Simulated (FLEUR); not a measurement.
# Magnetic state of CeClO from several starts, part 2 of 3

A self-consistent run ends on one state, which hangs on the start. Several orders of CeClO are started in FLEUR and their energies compared.

FLEUR MaX-R8.1; PBE with U = 6 eV on Ce f; all-electron FLAPW, Dirac cores, scalar-relativistic bands.

So far, largest spin moment in the muffin-tin sphere (μB): step 2 (start 1: ferro ++) 0.997.

### Step 3. Start 2: antiferro +-

Reversing part of the moments tests the sign of the couplings between them.

inp.xml reads:

```
<?xml version="1.0" encoding="UTF-8" standalone="no"?>
<fleurInput fleurInputVersion="0.39">
   <comment>
      CeClO
   </comment>
   <calculationSetup>
      <cutoffs Kmax="3.8" Gmax="11.4" GmaxXC="11.4" numbands="0"/>
      <scfLoop itmax="130" minDistance="0.0001" maxIterBroyd="15" imix="Anderson" alpha="0.05" precondParam="0.0" spinf="2.0" sdNocoIR="T"/>
      <coreElectrons ctail="T" frcor="F" kcrel="0" coretail_lmax="0"/>
      <xcFunctional name="pbe" relativisticCorrections="F"/>
      <magnetism jspins="2"/>
      <soc l_soc="F" theta="0.0" phi="0.0" spav="F"/>
      <expertModes spex="0" secvar="F"/>
      <geometryOptimization l_f="F" forcealpha="1.0" forcemix="BFGS" epsdisp="0.00001" epsforce="0.00001"/>
      <ldaU l_linMix="F" mixParam="0.05" spinf="1.0"/>
   </calculationSetup>
   <cell>
      <bzIntegration valenceElectrons="50.0" mode="hist" fermiSmearingEnergy="0.00110248">
         <kPointListSelection listName="default-1"/>
         <xi:include xmlns:xi="http://www.w3.org/2001/XInclude" href="kpts.xml"> </xi:include>
      </bzIntegration>
      <xi:include xmlns:xi="http://www.w3.org/2001/XInclude" href="sym.xml"> </xi:include>
      <bulkLattice scale="1.0">
         <bravaisMatrix>
            <row-1>    7.7225547807903592     0.0000000000000000     0.0000000000000000</row-1>
            <row-2>    0.0000000000000000     7.7225547807903592     0.0000000000000000</row-2>
            <row-3>    0.0000000000000000     0.0000000000000000    12.9518049127834782</row-3>
         </bravaisMatrix>
      </bulkLattice>
   </cell>
   <atomSpecies>
      <species name="Cerium (Ce1.000" element="Ce" atomicNumber="58">
         <mtSphere radius="2.79" gridPoints="923" logIncrement="0.014"/>
         <atomicCutoffs lmax="10" lnonsphr="8"/>
         <electronConfig flipSpins="F">
            <coreConfig>(1s1/2) (2s1/2) (2p1/2) (2p3/2) (3s1/2) (3p1/2) (3p3/2) (4s1/2) (3d3/2) (3d5/2) (4p1/2) (4p3/2) (4d3/2) (4d5/2)</coreConfig>
            <valenceConfig>(5s1/2) (5p1/2) (5p3/2) (6s1/2) (5d3/2) (5d5/2) (4f5/2) (4f7/2)</valenceConfig>
            <stateOccupation state="(5d3/2)" spinUp="0.2" spinDown="0.2"/>
            <stateOccupation state="(5d5/2)" spinUp="0.3" spinDown="0.3"/>
            <stateOccupation state="(4f5/2)" spinUp="0.4285714285714" spinDown="0.0"/>
            <stateOccupation state="(4f7/2)" spinUp="0.5714285714286" spinDown="0.0"/>
         </electronConfig>
         <energyParameters s="6" p="6" d="5" f="4"/>
         <ldaU l="3" U="6.0" J="0.0" l_amf="F"/>
         <lo type="SCLO" l="0" n="5" eDeriv="0"/>
         <lo type="SCLO" l="1" n="5" eDeriv="0"/>
      </species>
      <species name="Cerium (Ce-1.000" element="Ce" atomicNumber="58">
         <mtSphere radius="2.79" gridPoints="923" logIncrement="0.014"/>
         <atomicCutoffs lmax="10" lnonsphr="8"/>
         <electronConfig flipSpins="F">
            <coreConfig>(1s1/2) (2s1/2) (2p1/2) (2p3/2) (3s1/2) (3p1/2) (3p3/2) (4s1/2) (3d3/2) (3d5/2) (4p1/2) (4p3/2) (4d3/2) (4d5/2)</coreConfig>
            <valenceConfig>(5s1/2) (5p1/2) (5p3/2) (6s1/2) (5d3/2) (5d5/2) (4f5/2) (4f7/2)</valenceConfig>
            <stateOccupation state="(5d3/2)" spinUp="0.2" spinDown="0.2"/>
            <stateOccupation state="(5d5/2)" spinUp="0.3" spinDown="0.3"/>
            <stateOccupation state="(4f5/2)" spinUp="0.0" spinDown="0.4285714285714"/>
            <stateOccupation state="(4f7/2)" spinUp="0.0" spinDown="0.5714285714286"/>
         </electronConfig>
         <energyParameters s="6" p="6" d="5" f="4"/>
         <ldaU l="3" U="6.0" J="0.0" l_amf="F"/>
         <lo type="SCLO" l="0" n="5" eDeriv="0"/>
         <lo type="SCLO" l="1" n="5" eDeriv="0"/>
      </species>
      <species name="Chlorine (Cl)" element="Cl" atomicNumber="17">
         <mtSphere radius="2.8" gridPoints="925" logIncrement="0.013"/>
         <atomicCutoffs lmax="10" lnonsphr="8"/>
         <electronConfig flipSpins="F">
            <coreConfig>(1s1/2) (2s1/2) (2p1/2) (2p3/2)</coreConfig>
            <valenceConfig>(3s1/2) (3p1/2) (3p3/2)</valenceConfig>
            <stateOccupation state="(3p1/2)" spinUp="0.833333" spinDown="0.833333"/>
            <stateOccupation state="(3p3/2)" spinUp="1.666667" spinDown="1.666667"/>
         </electronConfig>
         <energyParameters s="3" p="3" d="3" f="4"/>
      </species>
      <species name="Oxygen (O)" element="O" atomicNumber="8">
         <mtSphere radius="1.58" gridPoints="523" logIncrement="0.02"/>
         <atomicCutoffs lmax="6" lnonsphr="4"/>
         <electronConfig flipSpins="F">
            <coreConfig>(1s1/2)</coreConfig>
            <valenceConfig>(2s1/2) (2p1/2) (2p3/2)</valenceConfig>
            <stateOccupation state="(2p1/2)" spinUp="0.666667" spinDown="0.666667"/>
            <stateOccupation state="(2p3/2)" spinUp="1.333333" spinDown="1.333333"/>
         </electronConfig>
         <energyParameters s="2" p="2" d="3" f="4"/>
      </species>
   </atomSpecies>
   <atomGroups>
      <atomGroup species="Cerium (Ce1.000">
         <relPos label="                   1">1.000/2.000 .0000000000 .1748200000</relPos>
         <force calculate="T" relaxXYZ="TTT"/>
      </atomGroup>
      <atomGroup species="Cerium (Ce-1.000">
         <relPos label="                   2">.0000000000 1.000/2.000 -.1748200000</relPos>
         <force calculate="T" relaxXYZ="TTT"/>
      </atomGroup>
      <atomGroup species="Chlorine (Cl)">
         <relPos label="                   3">1.000/2.000 .0000000000 -.3701000000</relPos>
         <force calculate="T" relaxXYZ="TTT"/>
      </atomGroup>
      <atomGroup species="Chlorine (Cl)">
         <relPos label="                   4">.0000000000 1.000/2.000 .3701000000</relPos>
         <force calculate="T" relaxXYZ="TTT"/>
      </atomGroup>
      <atomGroup species="Oxygen (O)">
         <relPos label="                   5">1.000/2.000 1.000/2.000 .0000000000</relPos>
         <relPos label="                   6">.0000000000 .0000000000 .0000000000</relPos>
         <force calculate="T" relaxXYZ="TTT"/>
      </atomGroup>
   </atomGroups>
   <output dos="F" band="F" slice="F">
      <bandDOS minEnergy="-.5*Htr" maxEnergy="0.5*Htr" sigma="0.015" storeEVData="T"/>
      <plotting iplot="0" polar="F">
         <plot TwoD="T" vec1="  1.0  0.0  0.0" vec2="  0.0  1.0  0.0" vec3="  0.0  0.0  1.0" zero="  0.0  0.0  0.0" file="plot"/>
      </plotting>
      <moessbauerParams electricFieldGradient="F" isomerShift="F" coreHyperfine="F" valenceHyperfine="F"/>
   </output>
</fleurInput>
```

crystal.txt reads:

```
CeClO
&input film=F cartesian=F /
4.08660000000  0.00000000000  0.00000000000
0.00000000000  4.08660000000  0.00000000000
0.00000000000  0.00000000000  6.85380000000
1.8897261246
1.0 1.0 1.0

6
58 0.50000000000  0.00000000000  0.17482000000 : 1.000
58 0.00000000000  0.50000000000  0.82518000000 : -1.000
17 0.50000000000  0.00000000000  0.62990000000
17 0.00000000000  0.50000000000  0.37010000000
8 0.50000000000  0.50000000000  0.00000000000
8 0.00000000000  0.00000000000  0.00000000000

&kpt div1=6 div2=6 div3=6 gamma=T /
```

On the command line:

```bash
$ OMP_NUM_THREADS=1 inpgen -f crystal.txt > inpgen.log  # inp.xml is then edited as shown
$ OMP_NUM_THREADS=1 mpirun -n 2 fleur_MPI > fleur.log
```

The program printed:

```text
[banner, memory and clock lines left out]
Welcome to FLEUR        (www.flapw.de)
      MaX-Release 8.1          (www.max-centre.eu)

 ========== k-point set info ==========
 Selected k-point list: default-1
 k-point list type: mesh
 6 x 6 x 6
 Number of k points: 40

 ------------Calculation Setup---------------------------
 Number of PE/node        :            2
 Number of OMP-threads    :            1
 k-points in parallel     :            2
 pe's per k-point         :            1
 No of k-point loops      :           20
 Eigenvalue solver        :       lapack
 Number of basis functions:          772
 Approximate size of matrices (H+S) per k-point:         0.018 GB
 Iteration:     1   Distance:      24.47753559 me/bohr^3
 Iteration:     2   Distance:      21.82062906 me/bohr^3
 Iteration:     3   Distance:      13.94974799 me/bohr^3
 Iteration:     4   Distance:      12.05419375 me/bohr^3
 Iteration:     5   Distance:       2.43549678 me/bohr^3
 Iteration:     6   Distance:       1.25045269 me/bohr^3
 Iteration:     7   Distance:       0.38210765 me/bohr^3
 Iteration:     8   Distance:       0.19522707 me/bohr^3
 Iteration:     9   Distance:       0.11531005 me/bohr^3
 Iteration:    10   Distance:       0.03710465 me/bohr^3
 Iteration:    11   Distance:       0.02323805 me/bohr^3
 Iteration:    12   Distance:       0.00842532 me/bohr^3
 Iteration:    13   Distance:       0.00181560 me/bohr^3
 Iteration:    14   Distance:       0.00152596 me/bohr^3
 Iteration:    15   Distance:       0.00084069 me/bohr^3
 Iteration:    16   Distance:       0.00068946 me/bohr^3
 Iteration:    17   Distance:       0.00023593 me/bohr^3
 Iteration:    18   Distance:       0.00010136 me/bohr^3
 Iteration:    19   Distance:       0.00002304 me/bohr^3

 ********************************************************************
 Run finished successfully
 Stop message:
   all done
 ********************************************************************

--- out.xml (last complete iteration) ---
<iteration numberForCurrentRun="   19" overallNumber="   19">
         [... left out ...]
         <bandgap value="3.9831141089" units="eV"/>
         <sumValenceSingleParticleEnergies value="-4.8423338389" units="Htr"/>
         <FermiEnergy value="0.2525504515" units="Htr"/>
         <valenceDensity>
            <mtCharges spin="1">
               <mtCharge atomType="1" total="5.3468671" s="1.0307440" p="2.8853486" d="0.3415070" f="1.0691356"/>
               <mtCharge atomType="2" total="4.3490668" s="1.0294831" p="2.8803642" d="0.3305977" f="0.0883942"/>
               <mtCharge atomType="3" total="3.4794122" s="0.9589917" p="2.4933554" d="0.0204480" f="0.0047304"/>
               <mtCharge atomType="4" total="3.4804254" s="0.9593331" p="2.4923650" d="0.0216631" f="0.0050174"/>
               <mtCharge atomType="5" total="2.5627804" s="0.7857104" p="1.7730694" d="0.0033940" f="0.0005173"/>
            </mtCharges>
            <mtCharges spin="2">
               <mtCharge atomType="1" total="4.3490668" s="1.0294831" p="2.8803642" d="0.3305977" f="0.0883942"/>
               <mtCharge atomType="2" total="5.3468671" s="1.0307440" p="2.8853486" d="0.3415070" f="1.0691356"/>
               <mtCharge atomType="3" total="3.4804254" s="0.9593331" p="2.4923650" d="0.0216631" f="0.0050174"/>
               <mtCharge atomType="4" total="3.4794122" s="0.9589917" p="2.4933554" d="0.0204480" f="0.0047304"/>
               <mtCharge atomType="5" total="2.5627804" s="0.7857104" p="1.7730694" d="0.0033940" f="0.0005173"/>
            </mtCharges>
            <spinDependentCharge spin="1" total="25.0000000" interstitial="3.2186677" mtSpheres="21.7813323"/>
            <spinDependentCharge spin="2" total="25.0000000" interstitial="3.2186677" mtSpheres="21.7813323"/>
            <totalCharge value="50.0000000000"/>
         </valenceDensity>
         [... left out ...]
         <magneticMomentsInMTSpheres units="muBohr">
            <globalMagMoment atomType="1" vec="0.00000   0.00000   0.99780"/>
            <localMagMoment atomType="1" vec="0.00000   0.00000   0.99780"/>
            <globalMagMoment atomType="2" vec="0.00000   0.00000  -0.99780"/>
            <localMagMoment atomType="2" vec="0.00000   0.00000  -0.99780"/>
            <globalMagMoment atomType="3" vec="0.00000   0.00000  -0.00101"/>
            <localMagMoment atomType="3" vec="0.00000   0.00000  -0.00101"/>
            <globalMagMoment atomType="4" vec="0.00000   0.00000   0.00101"/>
            <localMagMoment atomType="4" vec="0.00000   0.00000   0.00101"/>
            <globalMagMoment atomType="5" vec="0.00000   0.00000   0.00000"/>
            <localMagMoment atomType="5" vec="0.00000   0.00000   0.00000"/>
         </magneticMomentsInMTSpheres>
         [... left out ...]
         <totalEnergy value="   -18804.6931937673" units="Htr">
            <sumOfEigenvalues value="   -11527.8833285144">
               <coreElectrons value="-11523.0409946754"/>
               <valenceElectrons value="-4.8423338389"/>
            </sumOfEigenvalues>
            <densityCoulombPotentialIntegral value="-30984.7532170633"/>
            <densityEffectivePotentialIntegral value="-31629.3750097270"/>
            <chargeDenXCDenIntegral value="-494.3569745917"/>
            <FockExchangeEnergyValence value="0.0000000000"/>
            <FockExchangeEnergyCore value="0.0000000000"/>
         [... left out ...]
            <dftUCorrection value="-0.2151075849"/>
            <tkbTimesEntropy value="0.0000000000"/>
            <freeEnergy value="-18804.6931937673"/>
            <extrapolationTo0K value="-18804.6931937673"/>
         </totalEnergy>
         [... left out ...]
         <ldaUDensityMatrixConvergence>
            <distance spin="1" distance="0.000000"/>
            <distance spin="2" distance="0.000000"/>
         </ldaUDensityMatrixConvergence>
         <densityConvergence units="me/bohr^3">
            <chargeDensity spin="1" distance="0.0000158223"/>
            <chargeDensity spin="2" distance="0.0000158223"/>
            <overallChargeDensity distance="0.0000230407"/>
            <spinDensity distance="0.0000216914"/>
         </densityConvergence>
      </iteration>
```

It took 7.4 min on 2 MPI ranks of Arm Neoverse V1, shared host; peak memory 0.31 GiB; 15 min of CPU time.

Spin moment in the muffin-tin sphere by atom:

```csv
atom,spin moment in the muffin-tin sphere (μB)
Ce1,0.998
Ce2,-0.998
Cl3,-0.001
Cl4,0.001
O5,0.000
O6,0.000
```

Read from the output:

```
free energy                                                       : -511701.7697 eV
program's band gap on this mesh (in a metal only a level spacing) : 3.983 eV
magnetization                                                     : 0 μB
final state                                                       : antiferromagnetic
```

It lies 0.111 meV a seeded atom under the first start, and its largest moment is 0.998 μB against 0.997 μB.

### Step 4. Ranking

Free energies are divided by the number of seeded atoms.

Orders:

```csv
start,final state,typed order kept,energy over the lowest (meV a seeded atom),largest sphere moment (μB),net moment (μB a primitive cell),mesh matched,CPU time (s)
ferro ++,ferromagnetic,yes,0.1106,0.9973,2,yes,375.5
antiferro +-,antiferromagnetic,yes,0,0.9978,0,yes,887.4
```

(Continued in part 3 of 3.)

[Logs and program files are shortened in this print: banners, set-up blocks, solver, clock and traceback lines can be left out without a mark of their own.]

[Logs are printed without paths, hosts, clocks, repeated set-up lines and the standing remarks that a program may print on its own settings, such as how far it seeks lower states.]

[Hosts, paths, dates, database ids (printed as entryN), source tags and the programs' standing remarks are cut or masked in the printed files.]

[Where a cell is said to come from a database of computed structures, the database is the Materials Project.]
